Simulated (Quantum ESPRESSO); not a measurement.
# The valence band of BaZrO3 as photoemission sees it, part 5 of 18

Aim: the valence spectrum of BaZrO3 from He I to hard X-rays, and which orbitals make each feature.

Quantum ESPRESSO 7.5; DFT, PBE, plane waves, ultrasoft GBRV pseudopotentials, scalar-relativistic (the session's first sound run).

So far. Step 5 (The base run: bands): At this level the gap is 3.23 eV on the path. Step 5 (The base run: bands): On this path the gap is indirect, 3.23 eV, with the valence top at R and the conduction bottom at Γ. The least direct gap is 3.44 eV.

### 6. With spin–orbit coupling: self-consistent run

This step: DFT, PBE, plane waves, norm-conserving PseudoDojo pseudopotentials, with spin-orbit coupling (Quantum ESPRESSO 7.5).

Spin–orbit coupling splits and shifts levels of heavy atoms, so the bands are solved again with spinors.

scf.in reads:

```
&control
  calculation = 'scf'
  prefix = 'pes'
  outdir = './tmp'
  pseudo_dir = './pp'
  tprnfor = .true.
  tstress = .true.
/
&system
  ibrav = 0
  nat = 5
  ntyp = 3
  ecutwfc = 84.0
  ecutrho = 336.0
  occupations = 'smearing'
  nbnd = 68
  smearing = 'fd'
  degauss = 0.00147
  noncolin = .true.
  lspinorb = .true.
/
&electrons
  conv_thr = 3e-08
  mixing_beta = 0.5
  electron_maxstep = 120
/
ATOMIC_SPECIES
Ba 137.3270 Ba.upf
Zr 91.2240 Zr.upf
O 15.9990 O.upf
CELL_PARAMETERS angstrom
 4.191340000 0.000000000 0.000000000
 0.000000000 4.191340000 0.000000000
 0.000000000 0.000000000 4.191340000
ATOMIC_POSITIONS crystal
Ba 0.000000000 0.000000000 0.000000000
Zr 0.500000000 0.500000000 0.500000000
O 0.500000000 0.500000000 0.000000000
O 0.500000000 0.000000000 0.500000000
O 0.000000000 0.500000000 0.500000000
K_POINTS automatic
6 6 6 0 0 0
```

Run with:

```
> OMP_NUM_THREADS=1 mpirun -n 4 pw.x -nk 4 -in scf.in > scf.out
```

Output:

```text
[banner, memory and clock lines left out]
Program PWSCF v.7.5 starts

          URL

     Message from routine setup:
     using ibrav=0 with symmetry is DISCOURAGED, use correct ibrav instead

     G-vector sticks info

     bravais-lattice index     =            0
     lattice parameter (alat)  =       7.9205  a.u.
     unit-cell volume          =     496.8843 (a.u.)^3
     number of atoms/cell      =            5
     number of atomic types    =            3
     number of electrons       =        40.00
     number of Kohn-Sham states=           68
     kinetic-energy cutoff     =      84.0000  Ry
     charge density cutoff     =     336.0000  Ry
     scf convergence threshold =      3.0E-08
     mixing beta               =       0.5000
     number of iterations used =            8  plain     mixing
     Exchange-correlation= PBE
                           (   1   4   3   4   0   0   0)
     Non magnetic calculation with spin-orbit

     celldm(1)=   7.920485  celldm(2)=   0.000000  celldm(3)=   0.000000
     celldm(4)=   0.000000  celldm(5)=   0.000000  celldm(6)=   0.000000

     crystal axes: (cart. coord. in units of alat)
               a(1) = (   1.000000   0.000000   0.000000 )
               a(2) = (   0.000000   1.000000   0.000000 )
               a(3) = (   0.000000   0.000000   1.000000 )

     reciprocal axes: (cart. coord. in units 2 pi/alat)
               b(1) = (  1.000000  0.000000  0.000000 )
               b(2) = (  0.000000  1.000000  0.000000 )
               b(3) = (  0.000000  0.000000  1.000000 )

     PseudoPot. # 1 for Ba read from file:
     ./pp/Ba.upf
     Pseudo is Norm-conserving + core correction, Zval = 10.0
     Generated using ONCVPSP code by D. R. Hamann
     Using radial grid of 1958 points, 10 beta functions with:
                l(1) =   0
                l(2) =   0
                l(3) =   1
                l(4) =   1
                l(5) =   1
                l(6) =   1
                l(7) =   2
                l(8) =   2
                l(9) =   2
               l(10) =   2

     PseudoPot. # 2 for Zr read from file:
     ./pp/Zr.upf
     Pseudo is Norm-conserving + core correction, Zval = 12.0
     Generated using ONCVPSP code by D. R. Hamann
     Using radial grid of 1622 points, 10 beta functions with:
                l(1) =   0
                l(2) =   0
                l(3) =   1
                l(4) =   1
                l(5) =   1
                l(6) =   1
[...]
PseudoPot. # 3 for O  read from file:
     ./pp/O.upf
     Pseudo is Norm-conserving + core correction, Zval =  6.0
     Generated using ONCVPSP code by D. R. Hamann
     Using radial grid of  936 points,  8 beta functions with:
                l(1) =   0
                l(2) =   0
                l(3) =   1
                l(4) =   1
                l(5) =   1
                l(6) =   1
                l(7) =   2
                l(8) =   2

     atomic species   valence    mass     pseudopotential
     Ba               10.00   137.32700     Ba( 1.00)
     Zr               12.00    91.22400     Zr( 1.00)
     O                 6.00    15.99900     O ( 1.00)

     48 Sym. Ops., with inversion, found

   Cartesian axes

     site n.     atom                  positions (alat units)
         1        Ba     tau(   1) = (   0.0000000   0.0000000   0.0000000  )
         2        Zr     tau(   2) = (   0.5000000   0.5000000   0.5000000  )
         3        O      tau(   3) = (   0.5000000   0.5000000   0.0000000  )
         4        O      tau(   4) = (   0.5000000   0.0000000   0.5000000  )
         5        O      tau(   5) = (   0.0000000   0.5000000   0.5000000  )

     number of k points=    20  Fermi-Dirac smearing, width (Ry)=  0.0015
                       cart. coord. in units 2pi/alat
        k(    1) = (   0.0000000   0.0000000   0.0000000), wk =   0.0046296
        k(    2) = (   0.0000000   0.0000000   0.1666667), wk =   0.0277778
        k(    3) = (   0.0000000   0.0000000   0.3333333), wk =   0.0277778
        k(    4) = (   0.0000000   0.0000000  -0.5000000), wk =   0.0138889
        k(    5) = (   0.0000000   0.1666667   0.1666667), wk =   0.0555556
        k(    6) = (   0.0000000   0.1666667   0.3333333), wk =   0.1111111
        k(    7) = (   0.0000000   0.1666667  -0.5000000), wk =   0.0555556
        k(    8) = (   0.0000000   0.3333333   0.3333333), wk =   0.0555556
        k(    9) = (   0.0000000   0.3333333  -0.5000000), wk =   0.0555556
        k(   10) = (   0.0000000  -0.5000000  -0.5000000), wk =   0.0138889
        k(   11) = (   0.1666667   0.1666667   0.1666667), wk =   0.0370370
        k(   12) = (   0.1666667   0.1666667   0.3333333), wk =   0.1111111
        k(   13) = (   0.1666667   0.1666667  -0.5000000), wk =   0.0555556
        k(   14) = (   0.1666667   0.3333333   0.3333333), wk =   0.1111111
        k(   15) = (   0.1666667   0.3333333  -0.5000000), wk =   0.1111111
        k(   16) = (   0.1666667  -0.5000000  -0.5000000), wk =   0.0277778
        k(   17) = (   0.3333333   0.3333333   0.3333333), wk =   0.0370370
        k(   18) = (   0.3333333   0.3333333  -0.5000000), wk =   0.0555556
        k(   19) = (   0.3333333  -0.5000000  -0.5000000), wk =   0.0277778
        k(   20) = (  -0.5000000  -0.5000000  -0.5000000), wk =   0.0046296

     Dense  grid:    51627 G-vectors     FFT dimensions: (  48,  48,  48)

     Initial potential from superposition of free atoms

     starting charge      39.9810, renormalised to      40.0000
     Starting wfcs are   54 randomized atomic wfcs +   14 random wfcs

     per-process dynamical memory:   146.2 Mb

     Self-consistent Calculation

     iteration #  1     ecut=    84.00 Ry     beta= 0.50
     Davidson diagonalization with overlap
     ethr =  1.00E-02,  avg # of iterations =  7.3

     total energy              =    -256.83106548 Ry
     estimated scf accuracy    <       1.53967023 Ry

     iteration #  2     ecut=    84.00 Ry     beta= 0.50
     Davidson diagonalization with overlap
     ethr =  3.85E-03,  avg # of iterations =  2.0

     total energy              =    -257.23136363 Ry
     estimated scf accuracy    <       0.81465103 Ry

     iteration #  3     ecut=    84.00 Ry     beta= 0.50
     Davidson diagonalization with overlap
     ethr =  2.04E-03,  avg # of iterations =  2.3

     total energy              =    -257.39125044 Ry
     estimated scf accuracy    <       0.01952729 Ry

     iteration #  4     ecut=    84.00 Ry     beta= 0.50
     Davidson diagonalization with overlap
     ethr =  4.88E-05,  avg # of iterations =  6.5

     total energy              =    -257.39504706 Ry
     estimated scf accuracy    <       0.00103280 Ry

     iteration #  5     ecut=    84.00 Ry     beta= 0.50
     Davidson diagonalization with overlap
     ethr =  2.58E-06,  avg # of iterations =  7.3

     total energy              =    -257.39499693 Ry
     estimated scf accuracy    <       0.00023604 Ry

     iteration #  6     ecut=    84.00 Ry     beta= 0.50
     Davidson diagonalization with overlap
     ethr =  5.90E-07,  avg # of iterations =  2.0

     total energy              =    -257.39506842 Ry
     estimated scf accuracy    <       0.00006899 Ry

     iteration #  7     ecut=    84.00 Ry     beta= 0.50
     Davidson diagonalization with overlap
     ethr =  1.72E-07,  avg # of iterations =  1.0

     total energy              =    -257.39507784 Ry
     estimated scf accuracy    <       0.00000219 Ry

     iteration #  8     ecut=    84.00 Ry     beta= 0.50
     Davidson diagonalization with overlap
     ethr =  5.48E-09,  avg # of iterations =  2.0

     total energy              =    -257.39507822 Ry
     estimated scf accuracy    <       0.00000003 Ry

     iteration #  9     ecut=    84.00 Ry     beta= 0.50
     Davidson diagonalization with overlap
     ethr =  8.21E-11,  avg # of iterations =  2.1

     End of self-consistent calculation

          k = 0.0000 0.0000 0.0000 (  6451 PWs)   bands (ev):

   -37.0407 -37.0407 -16.3925 -16.3925 -15.3008 -15.3008 -14.6735 -14.6735
   -14.6735 -14.6735  -6.3629  -6.3629  -6.0838  -6.0838  -6.0838  -6.0838
    -1.8445  -1.8445   0.1514   0.1514   0.1514   0.1514   8.2984   8.2984
     8.5973   8.5973   8.5973   8.5973   8.9480   8.9480   8.9480   8.9480
     8.9629   8.9629   9.6435   9.6435   9.7687   9.7687   9.7687   9.7687
    13.1300  13.1300  13.1300  13.1300  13.2092  13.2092  14.6485  14.6485
    14.6485  14.6485  15.8957  15.8957  17.4086  17.4086  17.4086  17.4086
    18.4406  18.4406  18.4406  18.4406  18.5808  18.5808  24.8618  24.8618
    25.2104  25.2104  25.2104  25.2104

          k = 0.0000 0.0000 0.1667 (  6487 PWs)   bands (ev):

   -37.0398 -37.0398 -16.4112 -16.4112 -15.2999 -15.2999 -14.7030 -14.7030
   -14.6716 -14.6716  -6.3719  -6.3719  -6.0781  -6.0781  -5.8977  -5.8977
    -1.8148  -1.8148   0.1708   0.1708   0.1898   0.1898   8.0068   8.0068
     8.3613   8.3613   8.4945   8.4945   8.7013   8.7013   8.7211   8.7211
     8.7636   8.7636   9.0824   9.0824   9.6001   9.6001   9.6841   9.6841
    13.2459  13.2459  13.7313  13.7313  13.7886  13.7886  15.0719  15.0719
    15.0930  15.0930  16.4716  16.4716  17.4098  17.4098  18.1745  18.1745
    18.2319  18.2319  18.5453  18.5453  18.6419  18.6419  23.9988  23.9988
    25.1871  25.1871  25.4421  25.4421

          k = 0.0000 0.0000 0.3333 (  6499 PWs)   bands (ev):

[...]
24.2089  24.2089  25.9598  25.9599

          k = 0.0000 0.0000-0.5000 (  6480 PWs)   bands (ev):

[...]
22.7010  22.7010  25.7129  25.7129

          k = 0.0000 0.1667 0.1667 (  6465 PWs)   bands (ev):

[...]
24.5309  24.5309  25.0755  25.0755

          k = 0.0000 0.1667 0.3333 (  6488 PWs)   bands (ev):

[...]
24.1909  24.1909  25.0772  25.0773

          k = 0.0000 0.1667-0.5000 (  6458 PWs)   bands (ev):

[...]
22.7663  22.7663  25.6967  25.6968

          k = 0.0000 0.3333 0.3333 (  6436 PWs)   bands (ev):

[...]
24.0039  24.0039  24.0329  24.0329

          k = 0.0000 0.3333-0.5000 (  6454 PWs)   bands (ev):

[...]
22.7671  22.7671  23.7317  23.7317

          k = 0.0000-0.5000-0.5000 (  6416 PWs)   bands (ev):

[...]
22.5136  22.5136  22.7014  22.7014

          k = 0.1667 0.1667 0.1667 (  6490 PWs)   bands (ev):

[...]
24.7521  24.7521  24.9885  24.9885

          k = 0.1667 0.1667 0.3333 (  6462 PWs)   bands (ev):

[...]
24.1527  24.1527  24.3010  24.3010

          k = 0.1667 0.1667-0.5000 (  6442 PWs)   bands (ev):

[...]
22.9509  22.9509  25.0034  25.0034

          k = 0.1667 0.3333 0.3333 (  6446 PWs)   bands (ev):

[...]
23.7919  23.7920  24.1568  24.1568

          k = 0.1667 0.3333-0.5000 (  6438 PWs)   bands (ev):

[...]
23.1134  23.1134  23.6442  23.6442

          k = 0.1667-0.5000-0.5000 (  6440 PWs)   bands (ev):

[...]
22.3004  22.3004  23.0559  23.0559

          k = 0.3333 0.3333 0.3333 (  6437 PWs)   bands (ev):

[...]
23.8722  23.8722  24.1857  24.1857

          k = 0.3333 0.3333-0.5000 (  6460 PWs)   bands (ev):

[...]
23.4969  23.4969  23.7608  23.7608

          k = 0.3333-0.5000-0.5000 (  6464 PWs)   bands (ev):

[...]
23.0299  23.0299  23.5949  23.5949

          k =-0.5000-0.5000-0.5000 (  6488 PWs)   bands (ev):

   -37.0309 -37.0309 -16.5679 -16.5679 -15.1710 -15.1710 -14.9367 -14.9367
   -14.9367 -14.9367  -5.2750  -5.2750  -5.0802  -5.0802  -5.0802  -5.0802
    -2.2138  -2.2138  -0.4027  -0.4027  -0.4027  -0.4027   6.2165   6.2165
     6.2165   6.2165   6.4646   6.4646   7.2063   7.2063   7.5388   7.5388
     7.5388   7.5388   9.9236   9.9236   9.9413   9.9413   9.9413   9.9413
    15.9594  15.9594  15.9594  15.9594  16.0124  16.0124  16.9099  16.9099
    16.9099  16.9099  17.0133  17.0133  19.1485  19.1485  19.1485  19.1485
    20.6299  20.6299  22.0515  22.0515  22.0515  22.0515  23.0554  23.0554
    23.4912  23.4912  23.4912  23.4912

     the Fermi energy is    12.2910 ev

!    total energy              =    -257.39507823 Ry
     estimated scf accuracy    <          1.3E-09 Ry
     smearing contrib. (-TS)   =       0.00000000 Ry
     internal energy E=F+TS    =    -257.39507823 Ry

     The total energy is F=E-TS. E is the sum of the following terms:
     one-electron contribution =     -50.18554607 Ry
     hartree contribution      =      49.62055949 Ry
     xc contribution           =     -58.84113468 Ry
     ewald contribution        =    -197.98895697 Ry

     convergence has been achieved in   9 iterations

     Forces acting on atoms (cartesian axes, Ry/au):

     atom    1 type  1   force =     0.00000000    0.00000000    0.00000000
     atom    2 type  2   force =     0.00000000    0.00000000    0.00000000
     atom    3 type  3   force =     0.00000000    0.00000000    0.00000000
     atom    4 type  3   force =     0.00000000    0.00000000    0.00000000
     atom    5 type  3   force =     0.00000000    0.00000000    0.00000000

     Total force =     0.000000     Total SCF correction =     0.000000

     Computing stress (Cartesian axis) and pressure

          total   stress  (Ry/bohr**3)                   (kbar)     P=       42.88
   0.00029146   0.00000000   0.00000000           42.88        0.00        0.00
   0.00000000   0.00029146   0.00000000            0.00       42.88        0.00
   0.00000000   0.00000000   0.00029146            0.00        0.00       42.88

     XML data file, charge density, pseudopotentials, collected wavefunctions

                                        0.00s GPU  (     188 calls)
```

Run time: 71 s. Hardware: 4 MPI ranks of Intel Xeon at 2.80GHz (Skylake/Cascade Lake), shared host; 4.7 min of CPU time.

Numbers from this step:

* free energy: -3502.0384 eV
* Fermi energy: 12.29 eV
* pressure: 4.288 GPa
* gap on the k-mesh: 3.189 eV

The run ends at a pressure of 4.29 GPa.

[end of part 5 of 18]

[Logs are printed without paths, hosts, clocks, repeated set-up lines and the standing remarks that a program may print on its own settings, such as how far it seeks lower states.]

[Hosts, paths, dates, database ids (printed as entryN), source tags and the programs' standing remarks are cut or masked in the printed files.]

[Maps of the electrostatic potential energy from the unnamed code leave out the sawtooth potential of an applied field or a dipole correction, so their vacuum need not be flat; work functions include it.]

[Peak lists hold at most the 14 tallest peaks of each spectrum; further lines can be left out.]
